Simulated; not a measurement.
# GaS (layers cut from the bulk crystal): the gap up the ladder of methods

Aim: the gap of GaS (layers cut from the bulk crystal) at several levels of theory on one structure, with the time that each takes.

Main program and level: unnamed code; density functionals, hybrids and G0W0, plane waves, PAW.

### Step 1. The starting structure

The cell holds 8 atoms: 4 S and 4 Ga. Its edges and angles: a = 3.593 Å, b = 3.593 Å, c = 47.900 Å, α = 90.0°, β = 90.0°, γ = 120.0°. It derives from GaS. Regions: layer 1, 4 atoms (2 S and 2 Ga); layer 2, 4 atoms (2 S and 2 Ga). Vacuum lies along c.

The structure was relaxed with PBE-D3(BJ). At the settings of the band run the largest force is still 0.08 eV/Å. The runs that relaxed it are not among those shown. The Coulomb interaction is cut off across the vacuum.

### Step 2. PBE on the 6×6×1 mesh

Levels along a band path, at the cheap level, show where the edges lie and whether the meshes to come will hold them.

This step: DFT, PBE, plane waves, PAW; PAW set soft_1.

Contents of input.yaml:

```yaml
crystal:
  lattice:
    - [3.5926900727, 0.0, 0.0]
    - [-1.7963450364, 3.1113608709, 0.0]
    - [0.0, 0.0, 47.9]
  atoms:
    - { symbol: S, position: [0.6666666667, 0.3333333333, 0.3709528429] }
    - { symbol: Ga, position: [0.3333333333, 0.6666666667, 0.3937448396] }
    - { symbol: Ga, position: [0.3333333333, 0.6666666667, 0.4448805094] }
    - { symbol: S, position: [0.6666666667, 0.3333333333, 0.4675880382] }
    - { symbol: S, position: [0.3333333333, 0.6666666667, 0.5324119618] }
    - { symbol: Ga, position: [0.6666666667, 0.3333333333, 0.5551194906] }
    - { symbol: Ga, position: [0.6666666667, 0.3333333333, 0.6062551604] }
    - { symbol: S, position: [0.3333333333, 0.6666666667, 0.6290471571] }
  periodic: [true, true, false]
kpoints:
  mp_grid: { grid: [6, 6, 1] }
  band_path:
    path:
      - [0, 0, 0]
      - [0.5, 0, 0]
      - [0.3333333333333, 0.3333333333333, 0]
      - [0, 0, 0]
    npoints: 10
hamiltonian:
  xc: pbe
  pseudopotentials: { kind: paw, paw: { folder: soft_1 } }
scf:
  occupations: { method: fermi_dirac, width: 0.02 }
  n_extra_bands: 6
output:
  eigenvalues: true
  forces: true
  stress: true
  write_density: true
  write_potential: true
  elf: true
  volumetric_format: npy
```

Command:

```console
$ dft run input.yaml --threads 4 --pin off --max-ram 17510MiB --backend cpu --events-out ev --progress --plain --runs-dir out
```

Numbers of over 12 decimals in the logs are rounded to 6 here.

The log of the run:

```text
scf.n_extra_bands = 6 over 38 filled bands (N_el = 76.0): the run solves 44 bands
Engine: dft, aarch64-unknown-linux-gnu
Pseudopotentials: kind: paw
Pseudopotential: S, paw, valence charge 6, recommended cutoff 420 eV (normal), soft_1/S.paw
Pseudopotential: Ga, paw, valence charge 13, recommended cutoff 420 eV (normal), soft_1/Ga.paw
Functional definition: PBE
  parameter kappa = 0.804
  parameter beta = 0.066725
  exchange = pbe_x(kappa = kappa, mu = beta*pi^2/3)
  correlation = pbe_c(beta = beta)
Crystal: 8 atoms, lattice volume = 535.434 Å³
Basis set: ecut = 420 eV, 10265 PW (Γ), exchange–correlation on 50×50×648 points (8 copies of the dense FFT grid, shifted against one another)
Bands: 44, of which v1, the nominal top of the filled ones, is band 38 counted from 1 (37 counted from 0)
Symmetry: 12 space group operations
Space group: P-3m1 (ITA 164), of the structure as read, at distance tolerance 8.1e-5 Å
k-points: 7 of 36
Non-local potential: S, projectors of the file, l = 0: 2, l = 1: 2, l = 2: 1
Non-local potential: Ga, projectors of the file, l = 0: 2, l = 1: 2, l = 2: 3, l = 3: 1
PAW form: soft (Blöchl's): semilocal exchange-correlation on the pseudo side does not see the compensation charge
PAW one-centre angular grid: S, 110 points (default); XC on 64 Gauss nodes
PAW one-centre angular grid: Ga, 590 points (default); XC on 64 Gauss nodes
Initial density: superposition of atomic densities (neutral atoms: chi_scale 0, normalization atom)
Initial wavefunctions: pseudopotential atomic-orbital guess
Functional: x = pbe(κ = 0.804, μ = 0.219515), c = pbe(β = 0.066725)
SCF iter   1: F=—  HF=-18746.404800 eV  |F-HF|=—  |Δ(HF+E_count)|=         —  Δρ=2.49e-2  dr2=3.77e0  ethr=3.10e-3  ⟨swp⟩=12.7  Hψ=1893  notcnv=0
preconditioner: auto → Resta (q_TF=auto, 1.970 Å⁻¹)  ε∞=2.1  [insulator: Δε(μ)=2.366 eV  Ē_g=13.326 eV  σ=0.020 eV  W_gap=1.00  n_scr=30 (ndim 8)  ℏωp=14.0 eV  f_vac=0.665  D(μ)=0.00/eV (n_scr^D=0)  ε∞_Penn≈2.1  vacuum switching on, ρ_ref=1.3e-2 e/Å³]
SCF iter   2: F=—  HF=-18745.588767 eV  |F-HF|=—  |Δ(HF+E_count)|=   8.16e-1  Δρ=1.31e-2  dr2=7.15e-1  ethr=3.10e-3  ⟨swp⟩=4.9  Hψ=786  notcnv=0  defer=14
SCF iter   3: F=—  HF=-18745.540934 eV  |F-HF|=—  |Δ(HF+E_count)|=   4.78e-2  Δρ=5.64e-3  dr2=1.59e-1  ethr=9.41e-4  ⟨swp⟩=4.4  Hψ=693  notcnv=0  defer=14
SCF iter   4: F=—  HF=-18745.531482 eV  |F-HF|=—  |Δ(HF+E_count)|=   9.45e-3  Δρ=1.58e-3  dr2=9.10e-3  ethr=2.09e-4  ⟨swp⟩=3.9  Hψ=755  notcnv=0  defer=14
SCF iter   5: F=—  HF=-18745.532109 eV  |F-HF|=—  |Δ(HF+E_count)|=   6.27e-4  Δρ=3.89e-4  dr2=1.49e-3  ethr=1.20e-5  ⟨swp⟩=2.7  Hψ=767  notcnv=0  defer=14
SCF iter   6: F=—  HF=-18745.531790 eV  |F-HF|=—  |Δ(HF+E_count)|=   3.19e-4  Δρ=1.80e-4  dr2=4.58e-4  ethr=1.96e-6  ⟨swp⟩=2.4  Hψ=630  notcnv=0  defer=14
SCF iter   7: F=—  HF=-18745.531861 eV  |F-HF|=—  |Δ(HF+E_count)|=   7.12e-5  Δρ=9.19e-5  dr2=1.51e-4  ethr=6.03e-7  ⟨swp⟩=3.3  Hψ=608  notcnv=0  defer=14
SCF iter   8: F=—  HF=-18745.531877 eV  |F-HF|=—  |Δ(HF+E_count)|=   1.62e-5  Δρ=3.94e-5  dr2=2.25e-5  ethr=1.98e-7  ⟨swp⟩=2.4  Hψ=455  notcnv=0  defer=14
SCF iter   9: F=—  HF=-18745.531968 eV  |F-HF|=—  |Δ(HF+E_count)|=   9.07e-5  Δρ=1.02e-5  dr2=8.29e-7  ethr=2.96e-8  ⟨swp⟩=2.7  Hψ=643  notcnv=0  defer=14
SCF iter  10: F=-18745.531969 eV  HF=-18745.531969 eV  |F-HF|=9.96e-8  |Δ(HF+E_count)|=   5.11e-7  Δρ=2.88e-6  dr2=1.00e-7  ethr=1.32e-10  ⟨swp⟩=25.3  Hψ=4050  notcnv=0
SCF 1 converged in 10 iterations: F = -18745.531969 eV  dr2 = 1.00e-7
[...]
NSCF: frozen V_eff on 31 k-points
WARN: The output density's exchange-correlation potential varies sharply where the density is thin. Do not read a vacuum level from v_tot or v_xc, or from such a field of the output density. On a cell that repeats whose density bears no net charge and no dipole along the vacuum's axis use v_es (v_loc + v_h of the components); under efield.dipole_correction with no amplitude use v_es + v_field, which holds any externa [...]
SCF converged after 10 iterations
Free energy (F): -18745.531969 eV
Harris-Foulkes:  -18745.531969 eV  (|F-HF|=9.96e-8)
Internal energy: -18745.531969 eV  (E = F + TS)
E sigma→0 (E₀):  -18745.531969 eV
Fermi energy:    -4.923617 eV
--- Per-component energies (eV) ---
  E_band       = -1219.084369
  E_kinetic    = 867.845529
  E_local      = -339626.350557  (includes V_loc(G=0)·N_el)
  E_nonlocal   = -233.491072
  E_hartree    = 169996.319997
  E_xc         = -607.602694
  E_vxc        = -552.839505  (∫ρ·V_xc dr)
  E_paw        = -10400.403814  (= ΣΔE_a)
  E_vpaw       = -1666.972560  (= ΣTr[D̂ρ^β])
  E_aug_tail   = -0.000848  (compensation charges beyond the density's cutoff)
  E_ewald      = 161258.151490
  E_smearing   = -0.000000  (= −TS)
  E_closure    = 0.000000  (closes the sum)
  Σ components = -18745.531969   (vs F -18745.531969, Δ=0.00e0)
--- Forces (eV/Å), atoms counted from 1 ---
  atom   1  S      0.00000000    -0.00000000    -0.08205148
  atom   2  Ga     0.00000000    -0.00000000    -0.06478812
  atom   3  Ga     0.00000000    -0.00000000     0.00182328
  atom   4  S      0.00000000    -0.00000000    -0.01205883
  atom   5  S     -0.00000000     0.00000000     0.01205883
  atom   6  Ga    -0.00000000     0.00000000    -0.00182328
  atom   7  Ga    -0.00000000     0.00000000     0.06478812
  atom   8  S     -0.00000000     0.00000000     0.08205148
  max |Σ_I F_I| component: 2.31e-17 eV/Å
--- 2D stress c σ (N/m, compression-positive) ---
        2.896546       0.000000       0.000000
        0.000000       2.896546       0.000000
        0.000000       0.000000       0.000000
  P = ½ c Tr σ = 2.8965 N/m
--- Band table (eV; the first three rows and the last of 7) ---
  k-point 0: bands = [... 34 lower, -6.9814, -6.9814, -6.6796, -5.9757, -3.7804, -3.4104, -2.6735, -2.5629, ... 2 higher]
  k-point 1: bands = [... 34 lower, -7.3746, -7.3232, -6.4379, -6.0030, -2.7713, -2.6500, -2.4264, -2.2783, ... 2 higher]
  k-point 2: bands = [... 34 lower, -7.9604, -7.8935, -6.7346, -6.6841, -3.6351, -3.3632, -3.1517, -2.9554, ... 2 higher]
  k-point 6: bands = [... 34 lower, -7.9202, -7.9202, -7.5326, -7.5326, -3.6715, -3.4077, -2.3837, -2.3837, ... 2 higher]
```

Elapsed: 9.1 s, on 4 threads of Arm Neoverse V2, shared host; peak memory 1 GiB.

The column dr2 measures how far the density is from self-consistency, as an energy; F and HF (Harris–Foulkes) agree once it is small.

This step gave:

- filled bands: 38
- gap: 2.079 eV
- valence top at: k = (0.100, 0.000, 0.000)
- conduction bottom at: M
- least direct gap: 2.195 eV
- cell height: 47.90 Å
- thickness between outer atoms: 12.36 Å
- ionisation potential (top face): 5.947 eV
- electron affinity (top face): 3.868 eV

The gap is indirect, with the least direct gap 0.12 eV higher.

### Step 3. PBE+SOC on the 6×6×1 mesh

The many-body steps leave out spin-orbit coupling, so its effect is taken from a two-component run, with twice the bands.

This step: DFT, PBE with spin-orbit coupling, plane waves, PAW; PAW set soft_1.

input.yaml, as its differences from that of step 2:

```diff
@@ -19,13 +19,16 @@
     path:
-      - [0, 0, 0]
-      - [0.5, 0, 0]
-      - [0.3333333333333, 0.3333333333333, 0]
-      - [0, 0, 0]
-    npoints: 10
+      - [0.0, 0.0, 0.0]
+      - [0.5, 0.0, 0.0]
+      - [0.3333333333, 0.3333333333, 0.0]
+      - [0.1, 0.0, 0.0]
+    npoints: 1
 hamiltonian:
   xc: pbe
-  pseudopotentials: { kind: paw, paw: { folder: soft_1 } }
+  pseudopotentials: { kind: paw_fr, paw: { folder: soft_1 } }
 scf:
-  occupations: { method: fermi_dirac, width: 0.02 }
-  n_extra_bands: 6
+  occupations: { method: fixed }
+  n_extra_bands: 12
+magnetization:
+  noncollinear: true
+  spin_orbit: true
 output:
```

The log of the run:

```text
[...]
non-collinear run that drives no moment, with spin-orbit: no starting moment large enough to seed its density (crystal.atoms[].spin), no starting occupations that ask for one, no magnetisation constraint and no magnetic field, so the semilocal B_xc is pinned to zero
Crystal: 8 atoms, lattice volume = 535.434 Å³
Basis set: ecut = 420 eV, 10265 PW (Γ), exchange–correlation on 50×50×648 points (8 copies of the dense FFT grid, shifted against one another)
Bands: 88, of which v1, the nominal top of the filled ones, is band 76 counted from 1 (75 counted from 0)
Symmetry: 12 space group operations + 12 with time reversal
[...]
k-points: 7 of 36
Projection manifold: j_resolved (fully-relativistic pseudo-atomic orbitals)
[...]
atom   4  S     -0.00000000    -0.00000000    -0.01318654
  atom   5  S      0.00000000     0.00000000     0.01318654
  atom   6  Ga    -0.00000000     0.00000000    -0.00102798
  atom   7  Ga    -0.00000000     0.00000000     0.06407549
  atom   8  S      0.00000000     0.00000000     0.08079367
  max |Σ_I F_I| component: 1.39e-17 eV/Å
--- 2D stress c σ (N/m, compression-positive) ---
        2.880004       0.000000       0.000000
        0.000000       2.880004       0.000000
        0.000000       0.000000       0.000000
  P = ½ c Tr σ = 2.8800 N/m
--- Band table (eV; the first three rows and the last of 7) ---
  k-point 0: bands = [... 72 lower, -6.6742, -6.6742, -5.9733, -5.9733, -3.7797, -3.7797, -3.4100, -3.4100, ... 8 higher]
  k-point 1: bands = [... 72 lower, -6.4366, -6.4366, -6.0020, -6.0020, -2.7707, -2.7707, -2.6498, -2.6498, ... 8 higher]
  k-point 2: bands = [... 72 lower, -6.7338, -6.7338, -6.6834, -6.6834, -3.6350, -3.6350, -3.3631, -3.3631, ... 8 higher]
  k-point 6: bands = [... 72 lower, -7.5426, -7.5426, -7.5228, -7.5228, -3.6713, -3.6713, -3.4066, -3.4066, ... 8 higher]
[key lines of the parts left out:]
SCF converged after 10 iterations
Magnetization: |M| = 0.0000 μB,  M = (+0.0000, +0.0000, +0.0000) μB
Free energy (F): -18745.874093 eV
Fermi energy:    -5.973309 eV
```

Elapsed: 49 s, on 4 threads; peak memory 2.9 GiB.

Numbers from this step:

```yaml
gap: 2.078 eV
valence_top_at: k = (0.100, 0.000, 0.000)
conduction_bottom_at: M
least_direct_gap: 2.194 eV
cell_height: 47.90 Å
thickness_between_outer_atoms: 12.36 Å
ionisation_potential_top_face: 5.946 eV
electron_affinity_top_face: 3.868 eV
```

The gap is that of PBE.

### Step 4. HSE06 on the 6×6×1 mesh

HSE06 mixes in a quarter of exact exchange at short range. Exchange couples all pairs of k points, which makes a full band path dear, so levels are read on the mesh and at chosen points.

This step: DFT, HSE06, plane waves, PAW; PAW set soft_1.

input.yaml, as its differences from that of step 3:

```diff
@@ -25,17 +25,8 @@
 hamiltonian:
-  xc: pbe
-  pseudopotentials: { kind: paw_fr, paw: { folder: soft_1 } }
+  xc: hse06
+  pseudopotentials: { kind: paw, paw: { folder: soft_1 } }
 scf:
   occupations: { method: fixed }
-  n_extra_bands: 12
-magnetization:
-  noncollinear: true
-  spin_orbit: true
+  n_extra_bands: 6
 output:
   eigenvalues: true
-  forces: true
-  stress: true
-  write_density: true
-  write_potential: true
-  elf: true
-  volumetric_format: npy
```

The log of the run:

```text
[...]
davidson cushion auto → on  (no smearing: the cushion is to keep the highest requested band from converging to the state above it; pin scf.eigensolver.cushion to override)
Crystal: 8 atoms, lattice volume = 535.434 Å³
Basis set: ecut = 420 eV, 10265 PW (Γ)
Bands: 44, of which v1, the nominal top of the filled ones, is band 38 counted from 1 (37 counted from 0)
[... 1 set-up line as in the run before ...]
[...]
k-points: 7 of 36
[...]
k-point 0: bands = [... 34 lower, -7.6725, -7.6725, -7.2911, -6.5431, -3.3554, -2.9875, -2.2568, -2.1405, ... 2 higher]
  k-point 1: bands = [... 34 lower, -8.1001, -8.0432, -7.0561, -6.5940, -2.2963, -2.1778, -2.0663, -1.8954, ... 2 higher]
  k-point 2: bands = [... 34 lower, -8.7405, -8.6670, -7.3622, -7.3172, -3.4324, -3.1461, -2.7260, -2.5110, ... 2 higher]
  k-point 6: bands = [... 34 lower, -8.7370, -8.7370, -8.2174, -8.2174, -3.5552, -3.2816, -1.8853, -1.8853, ... 2 higher]
  the weakly bound empty levels are not read free of the cell's end (exact_exchange)
[key lines of the parts left out:]
Free energy (F): -18749.887341 eV
Fermi energy:    -6.543109 eV
```

Elapsed: 3.1 min, on 4 threads; peak memory 9.4 GiB; 12 min of CPU time.

This step gave:

* gap: 2.805 eV
* valence top at: k = (0.100, 0.000, 0.000)
* conduction bottom at: M
* least direct gap: 3.188 eV
* ionisation potential (top face): 6.528 eV
* electron affinity (top face): 3.724 eV

The gap stands +0.73 eV against PBE.

### Step 5. G0W0@PBE, 6×6×1 mesh, 429 empty bands, screening to 50 eV, PAW set soft_1 files

G0W0 replaces the xc potential by the self-energy, built once from these orbitals. Only a window of levels is corrected, while the sums run over the empty bands that the input names. This step takes PAW set soft_1 files.

This step: G0W0 on PBE, plane waves, PAW; PAW set soft_1.

input.yaml, as its differences from that of step 4:

```diff
@@ -17,11 +17,4 @@
   mp_grid: { grid: [6, 6, 1] }
-  band_path:
-    path:
-      - [0.0, 0.0, 0.0]
-      - [0.5, 0.0, 0.0]
-      - [0.3333333333, 0.3333333333, 0.0]
-      - [0.1, 0.0, 0.0]
-    npoints: 1
 hamiltonian:
-  xc: hse06
+  xc: pbe
   pseudopotentials: { kind: paw, paw: { folder: soft_1 } }
@@ -29,4 +22,8 @@
   occupations: { method: fixed }
-  n_extra_bands: 6
-output:
-  eigenvalues: true
+  convergence: { dr2_threshold: 1.0e-10 }
+gw:
+  n_empty_bands: 429
+  ecut_chi: 50.0
+  qp_bands: [v2, c2]
+  qp_kpoints: band_edges
+  screening: { model: contour_deformation }
```

The log of the run:

```text
[...]
Crystal: 8 atoms, lattice volume = 535.434 Å³
Basis set: ecut = 420 eV, 10265 PW (Γ)
Bands: 46, of which v1, the nominal top of the filled ones, is band 38 counted from 1 (37 counted from 0)
[... 1 set-up line as in the run before ...]
[...]
k-points: 7 of 36
[...]
1    40     -2.6501   -10.4174    -3.5997   -15.0700  0.7760    -1.5779    -1.5973  root
[...]
6    37     -7.5327   -16.4088     1.9838   -13.8624  0.7597    -8.1011    -8.0953  root
     6    38     -7.5327   -16.4088     1.9838   -13.8624  0.7597    -8.1011    -8.0953  root
     6    39     -3.6716    -7.1625    -3.2250   -10.8055  0.7906    -3.2513    -3.2536  root
     6    40     -3.4078    -7.5337    -3.2801   -11.2723  0.7863    -2.9462    -2.9492  root
[key lines of the parts left out:]
SCF converged after 14 iterations
Free energy (F): -18745.532048 eV
Fermi energy:    -5.975799 eV
```

Wall time 4.3 min (4 threads); peak memory 3.8 GiB; 17 min of CPU time.

This step gave:

* bands summed: 467
* plane waves in the screening matrix: 415
* G0W0 gap on the mesh: 3.025 eV
* k of the valence top: 0, 0, 0
* k of the conduction bottom: 0, -0.5, 0
* starting gap on the mesh: 2.108 eV
* least direct G0W0 gap on the computed points: 3.517 eV

The gap on the mesh goes from 2.11 eV to 3.03 eV, a correction of +0.92 eV. Between the two edge states, bare exchange in place of the xc potential would open the gap by 5.78 eV, and correlation takes back 4.86 eV. The start differs from the 2.08 eV found before because this mesh misses an edge.

### Step 6. The ladder

Times are wall times on 4 threads of Arm Neoverse V2, shared host, good to a factor of about two. G0W0 rows are gaps on the mesh, lowered by the amount that the mesh misses the start's edges, a rough step that assumes the same correction there, and left as they are where G0W0 moved an edge. Each GW time includes its own self-consistent start, and the row with a band path holds that path's cost.

```csv
level,mesh,"empty bands, cutoff",gap (eV),least direct gap (eV),time
PBE,6×6×1,-,2.08,2.20,9.1 s
PBE+SOC,6×6×1,-,2.08,2.19,49 s
HSE06,6×6×1,-,2.80,3.19,3.1 min
G0W0@PBE,6×6×1,"429, 50 eV",3.00,-,4.3 min
```

### Step 7. Outcome

```json
{"PBE": "2.08 eV", "PBE+SOC": "2.08 eV", "HSE06": "2.80 eV", "G0W0@PBE": "3.00 eV (467 bands)", "how G0W0 is read": "gap on the mesh, lowered by the amount that the mesh misses the start's edges, a rough step that assumes the same correction there", "known limits": "not at the basis limit; coarse mesh for a sheet; no spin-orbit coupling"}
```

The lowest rung within 0.25 eV of G0W0@PBE is HSE06 (2.80 eV). Of the functionals, HSE06 lies nearest G0W0@PBE (−0.19 eV). Spin-orbit coupling changes the PBE gap by −0.001 eV; only rows marked SOC hold it. Bands and cutoff are finite, so the gap is not at the basis limit. The miss can reach some tenths of an eV and take either sign; the mesh is an error of its own. The mesh in the plane is coarse for a sheet; gap and any exciton binding can still move on denser ones.

[Paths, hosts, dates, memory and timing lines, banners, echoed tables and standing remarks are left out of the program output.]

[Logs are printed without paths, hosts, clocks, repeated set-up lines and the standing remarks that a program may print on its own settings, such as how far it seeks lower states.]

[Runs of the session that timed out or met a known fault of the program may be left out.]

[Cells called generated may have been cut or substituted from an entry of the Crystallography Open Database or the Materials Project.]

[Hosts, paths, dates, database ids (printed as entryN), source tags and the programs' standing remarks are cut or masked in the printed files.]
